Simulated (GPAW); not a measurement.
Consider MgCO3 (Magnesite, R-3c).

```cif
data_structure
_symmetry_space_group_name_H-M 'P 1'
_symmetry_Int_Tables_number 1
_cell_length_a 5.6752
_cell_length_b 5.6752
_cell_length_c 5.6752
_cell_angle_alpha 48.181
_cell_angle_beta 48.181
_cell_angle_gamma 48.181
_cell_volume 93.04
loop_
_atom_site_label
_atom_site_type_symbol
_atom_site_fract_x
_atom_site_fract_y
_atom_site_fract_z
_atom_site_occupancy
Mg1 Mg 0.00000 0.00000 0.00000 1
Mg2 Mg 0.50000 0.50000 0.50000 1
O3 O 0.52760 0.25000 0.97240 1
O4 O 0.25000 0.97240 0.52760 1
O5 O 0.97240 0.52760 0.25000 1
O6 O 0.47240 0.75000 0.02760 1
O7 O 0.75000 0.02760 0.47240 1
O8 O 0.02760 0.47240 0.75000 1
C9 C 0.25000 0.25000 0.25000 1
C10 C 0.75000 0.75000 0.75000 1
```

Absorber: atom 9, with 3 O at 1.29 Å (trigonal planar, site symmetry 32). Method: GPAW, LDA, full core hole (charged cell), 10-atom cell with 4.6 Å between holes, 6×6×6 k points, dipole transitions, Gaussian full width 0.9 eV up to 4 eV, rising linearly to 3.5 eV at 25 eV.

Predict the near-edge structure at the C K edge.

Main maxima up to 24 eV above the zero (height): 0.5 eV (4.63), 7.9 eV (2.99) and 10.1 eV (2.18). A K edge sees empty p states; at this planar three-fold site the curve for the electric vector normal to the plane peaks at 0.5 eV, where it is mainly π* that absorbs: that direction carries over 70 % of the weight there. The total-energy difference plus the lowest empty eigenvalue puts the zero at 290.82 eV. One term is added: -6.67 eV, since the hole is spin-paired here and a spin-polarised one costs that much less in the free atom (computed apart). The photon energy is then 284.15 eV. The functional and the charged cell's background leave an error in such absolute values: in the free atom LDA prices this hole 2.9 eV below PBE (computed apart), and PBE is itself good to a few eV.

The C K spectrum (energy from the lowest empty level; intensity scaled to a mean of 1 over the first 20 eV; polarised curves are means over the symmetry-equivalent atoms):

```tsv
E (eV)	isotropic	ε ⊥ c	ε ∥ c
-2.0	0.00	0.00	0.00
-1.4	0.00	0.00	0.00
-0.8	0.03	0.00	0.09
-0.2	0.97	0.00	2.90
0.4	4.42	0.00	13.25
1.0	2.29	0.00	6.87
1.6	0.12	0.00	0.35
2.2	0.00	0.00	0.00
2.8	0.00	0.00	0.00
3.4	0.00	0.00	0.00
4.0	0.00	0.00	0.01
4.6	0.02	0.02	0.03
5.2	0.06	0.08	0.02
5.8	0.20	0.29	0.01
6.4	0.61	0.91	0.00
7.0	1.64	2.45	0.00
7.6	2.82	4.23	0.01
8.2	2.80	4.19	0.01
8.8	2.08	3.10	0.03
9.4	1.98	2.94	0.08
10.0	2.17	3.18	0.15
10.6	2.08	3.00	0.25
11.2	1.80	2.52	0.35
11.8	1.47	1.99	0.42
12.4	1.17	1.53	0.43
13.0	0.92	1.18	0.42
13.6	0.74	0.91	0.41
14.2	0.62	0.73	0.41
14.8	0.53	0.58	0.42
15.4	0.44	0.45	0.42
16.0	0.36	0.33	0.42
16.6	0.32	0.27	0.43
17.2	0.31	0.24	0.46
17.8	0.31	0.23	0.48
18.4	0.30	0.21	0.48
19.0	0.28	0.20	0.45
19.6	0.27	0.19	0.41
20.2	0.27	0.21	0.38
20.8	0.29	0.25	0.36
21.4	0.32	0.31	0.35
22.0	0.36	0.36	0.35
22.6	0.37	0.39	0.33
23.2	0.37	0.40	0.31
23.8	0.35	0.38	0.29
24.4	0.32	0.35	0.27
25.0	0.31	0.33	0.27
25.6	0.30	0.32	0.26
26.2	0.31	0.34	0.25
26.8	0.33	0.37	0.24
27.4	0.35	0.41	0.23
28.0	0.38	0.45	0.23
28.6	0.40	0.48	0.23
29.2	0.41	0.48	0.25
29.8	0.40	0.46	0.29
30.4	0.40	0.43	0.34
31.0	0.39	0.38	0.40
31.6	0.38	0.34	0.47
```

The holes are only 4.6 Å apart, so the shape is probably not converged with cell size; no larger cell was run here. The mesh is coarse (0.30 Å⁻¹ between points), so small maxima may be mesh ripples. The structure is a published determination, not relaxed.

What the underlying runs cost (GPAW, LDA, MgCO3, 10 atoms, cutoff 500 eV), all on 2 MPI ranks of Arm Neoverse V2, shared host:

| run | k-mesh | spectrum's k-mesh | empty bands | core hole | wall time |
| --- | --- | --- | --- | --- | --- |
| SCF | 7×7×7 | – | – | – | 3.2 min |
| core-level spectrum | 5×5×5 | 6×6×6 | 59 | FCH | 4.2 min |

[Banner, clock and machine lines of the logs are left out without a mark of their own.]

[Logs are printed without paths, hosts, clocks, repeated set-up lines and the standing remarks that a program may print on its own settings, such as how far it seeks lower states.]

[Hosts, paths, dates, database ids (printed as entryN), source tags and the programs' standing remarks are cut or masked in the printed files.]

[Lists of maxima count a maximum above −3 eV only where it reaches 4 % of the highest in the window and stands out from its surroundings by 2 % of it (1.5 % where it reaches 55 %); shoulders and weaker maxima are passed over, and of the rest the first, up to two pre-edge ones and the few strongest are named.]
